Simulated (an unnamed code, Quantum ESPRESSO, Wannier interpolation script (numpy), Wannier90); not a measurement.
# YTl: Hall conductivities by two programs, part 2 of 2

The same cell of YTl goes through two programs. Which numbers are robust?

unnamed code, and Quantum ESPRESSO with Wannier90; PBE, plane waves, spinors with spin–orbit coupling; Wannier interpolation.

So far. Step 4 (Berry-phase sums): On the meshes from coarse to fine the spin Hall component z:xy at 100 K reads 36, 38 and 36 (hbar/e) S/cm. The last step changes it by about 4 %. Step 5 (SCF on spinors, Quantum ESPRESSO): The run, held to time reversal, converged; its Fermi energy lies at 12.40 eV on this program's zero.

## Step 9: Sums over the zone

Level of this step: Wannier interpolation of PBE plane-wave DFT on spinors with spin-orbit coupling, PseudoDojo norm-conserving fully relativistic potentials; rigid bands, intrinsic parts (Wannier interpolation script (numpy)).

The same sums are made on Wannier90's model.

A script takes Wannier90's subspace and gauge as they are, with no iterations of its own, and reads the exact spin matrices. Pairs of states closer than 0.02 eV are damped in the spin and orbital sums (the key broadening serves the optics alone). Meshes are rounded to multiples of the Wannier mesh, and the results are averaged over the point group, which imposes its zeros and equalities. The key l_leaves_out drops the listed p shells from the orbital operator. 

berry.in

```
seed = w
model = wannier90
reduce_mesh = true
fermi_energy = 12.39992
temperature = 100
threads = 2
electrons = 6
meshes = 28 28 28  56 56 56  84 84 84
outer_window = 3.28 37.52
frozen_window = 3.28 15.4
l_leaves_out = 2  # p shells of the metals
broadening = 0.05
```

The run is started by

```console
$ python berry.py berry.in
```

The log of the run:

```text
Wannier interpolation of Berry-phase quantities

 bands 54, functions 26, k-points 64 (4 4 4), neighbours 6
 states in the outer window: 48 to 52; frozen: 8 to 12
 subspace: Omega_I = 36.3660 A^2 [...]; least singular value of the projections 6.21e-02; [...]; share on the trial orbitals 0.9451
 total spread 59.5522 A^2
   n      centre (A)                     spread (A^2)
   1    1.8755    1.8755    1.8755     2.9236
   2    1.8755    1.8755    1.8755     2.9236
   3    1.8755    1.8755    1.8755     3.3445
   4    1.8755    1.8755    1.8755     3.3445
   5    1.8755    1.8755    1.8755     3.3445
   6    1.8755    1.8755    1.8755     3.3445
[...]
sums are averaged over 96 operations of the point group (48 with time reversal)
 Fermi level of the model for 6 electrons at 100 K: 12.4248 eV (+25 meV from the typed one)
 model ready after 3 s

 anomalous Hall conductivity at the Fermi level (S/cm)
   mesh            T = 0: yz          zx          xy    |  T: yz          zx          xy       seconds   points summed
   28   28   28          0.0         0.0         0.0  |         0.0         0.0         0.0      11.5     21952
   56   56   56          0.0         0.0         0.0  |         0.0         0.0         0.0       4.1      7680
   84   84   84          0.0         0.0         0.0  |         0.0         0.0         0.0       9.6     18304
 mesh 28 28 28: spin Hall z:xy x:yz y:zx      29.1      29.1      29.1; orbital    2091.9    2091.9    2091.9; Nernst   0.000   0.000   0.000
 mesh 56 56 56: spin Hall z:xy x:yz y:zx      29.5      29.5      29.5; orbital    2093.1    2093.1    2093.1; Nernst   0.000   0.000   0.000
 mesh 84 84 84: spin Hall z:xy x:yz y:zx      28.0      28.0      28.0; orbital    2090.5    2090.5    2090.5; Nernst   0.000   0.000   0.000
 largest part removed by the averaging on the shifted mesh 28 28 28 (noise of model and mesh): ahc 0, shc 1, ohc 12

 at the Fermi level, T = 100 K: states below 5.999, density of states 1.550 /eV a cell
[...]
plasma energies xx yy zz (eV):    3.880    3.880    3.880
[...]
spin Hall conductivity ((hbar/e) S/cm); rows current, columns field
   x         0.0        0.0        0.0
             0.0        0.0       28.0
             0.0      -28.0        0.0
   y         0.0        0.0      -28.0
             0.0        0.0        0.0
            28.0        0.0        0.0
   z         0.0       28.0        0.0
           -28.0        0.0        0.0
             0.0        0.0        0.0
 orbital (atom-centred) Hall conductivity ((hbar/e) S/cm); rows current, columns field
   x         0.0        0.0        0.0
             0.0        0.0     2090.5
             0.0    -2090.5        0.0
   y         0.0        0.0    -2090.5
             0.0        0.0        0.0
          2090.5        0.0        0.0
   z         0.0     2090.5        0.0
         -2090.5        0.0        0.0
             0.0        0.0        0.0
[...]
done after 28 s
```

Elapsed: 28 s, on 2 threads of Arm Neoverse V2, shared host; peak memory 0.21 GiB.

Counting electrons on the dense mesh moves the Fermi energy by +25 meV from the typed one; the mesh and smearing of the self-consistent run and the miss of the model all enter. All sums of the script use the moved value.

The model follows the run's bands within 1.5 eV of the Fermi energy to 27 meV r.m.s. and 81 meV at worst, inside the 50 and 400 meV that were set as limits.

On the meshes from coarse to fine the spin Hall component z:xy at 100 K reads 29, 30 and 28 (hbar/e) S/cm. The value is small, and the last step changes it by about 2.

## Step 10: Side by side

Potentials: PAW in the unnamed code, norm-conserving in Quantum ESPRESSO. Cutoffs 420 and 829.9 eV, self-consistent meshes 6×6×6 and 6×6×6, smearing 0.05 and 0.05 eV.

| quantity | unnamed code | Quantum ESPRESSO |
| --- | --- | --- |
| spin Hall conductivity ((hbar/e) S/cm) | 36 | 28 |
| miss along the path near the Fermi energy, r.m.s. (eV) | 0.01981 | 0.0273 |

The runs together, line z:xy. Spin Hall conductivity, z:xy against shift of the Fermi energy, zero at the neutral filling; values in (hbar/e) S/cm:

| shift of the Fermi energy (eV) | unnamed code | Quantum ESPRESSO |
| --- | --- | --- |
| -1.50 | -58.3 | -41.6 |
| -1.35 | 29.6 | 51.7 |
| -1.20 | 155 | 193 |
| -1.05 | 183 | 241 |
| -0.95 | 190 | 253 |
| -0.80 | 188 | 248 |
| -0.65 | 160 | 189 |
| -0.50 | 95.6 | 51.5 |
| -0.35 | -23.6 | -113 |
| -0.20 | -131 | -144 |
| -0.05 | 4.3 | -1.5 |
| 0.00 | 36.1 | 28 |
| 0.05 | 66 | 57.1 |
| 0.20 | 181 | 170 |
| 0.35 | 74.2 | 57.6 |
| 0.50 | -57.2 | -62.1 |
| 0.65 | -168 | -153 |
| 0.80 | -278 | -225 |
| 0.95 | -696 | -630 |
| 1.05 | -337 | -354 |
| 1.20 | 111 | 83.5 |
| 1.35 | 133 | 114 |
| 1.50 | -59.3 | -50.7 |

## Step 11: Results

| Property | Result |
| --- | --- |
| spin Hall conductivity, the unnamed code | 36 (hbar/e) S/cm |
| spin Hall conductivity, Quantum ESPRESSO | 28 (hbar/e) S/cm |

**Reading.** At the Fermi energy the spin Hall values are small in both programs, 36 and 28. Over the scan the two curves (z:xy) lie furthest apart at a shift of 0.90 eV (-589 against -480), which is 16 % of the larger curve's peak. Both models are summed by one script on like meshes, so this tests the states and the Wannier functions, not the sum. The spin operators differ too: projected for the unnamed code, exact for Quantum ESPRESSO. postw90, at 0 K, on coarse meshes and at the typed Fermi energy (-25 meV from the one used above), gives a spin Hall component z:xy of 2.9 on 20×20×20; sums at 0 K on such meshes scatter, so these are rough checks. The orbital Hall values in the logs, 2166 and 2090, use the same shells but different trial orbitals. Only the intrinsic part is computed; wherever there are carriers, scattering adds side-jump and skew parts of either sign.

[Logs and program files are shortened in this print: banners, set-up blocks, solver, clock and traceback lines can be left out without a mark of their own.]

[Logs are printed without paths, hosts, clocks, repeated set-up lines and the standing remarks that a program may print on its own settings, such as how far it seeks lower states.]

[Hosts, paths, dates, database ids (printed as entryN), source tags and the programs' standing remarks are cut or masked in the printed files.]

[Where a cell is said to come from a database of computed structures, the database is the Materials Project.]

[Lattice constants of own cells that a recipe calls measured were typed without a cited source.]

[This study's Quantum ESPRESSO runs used version 7.5.]
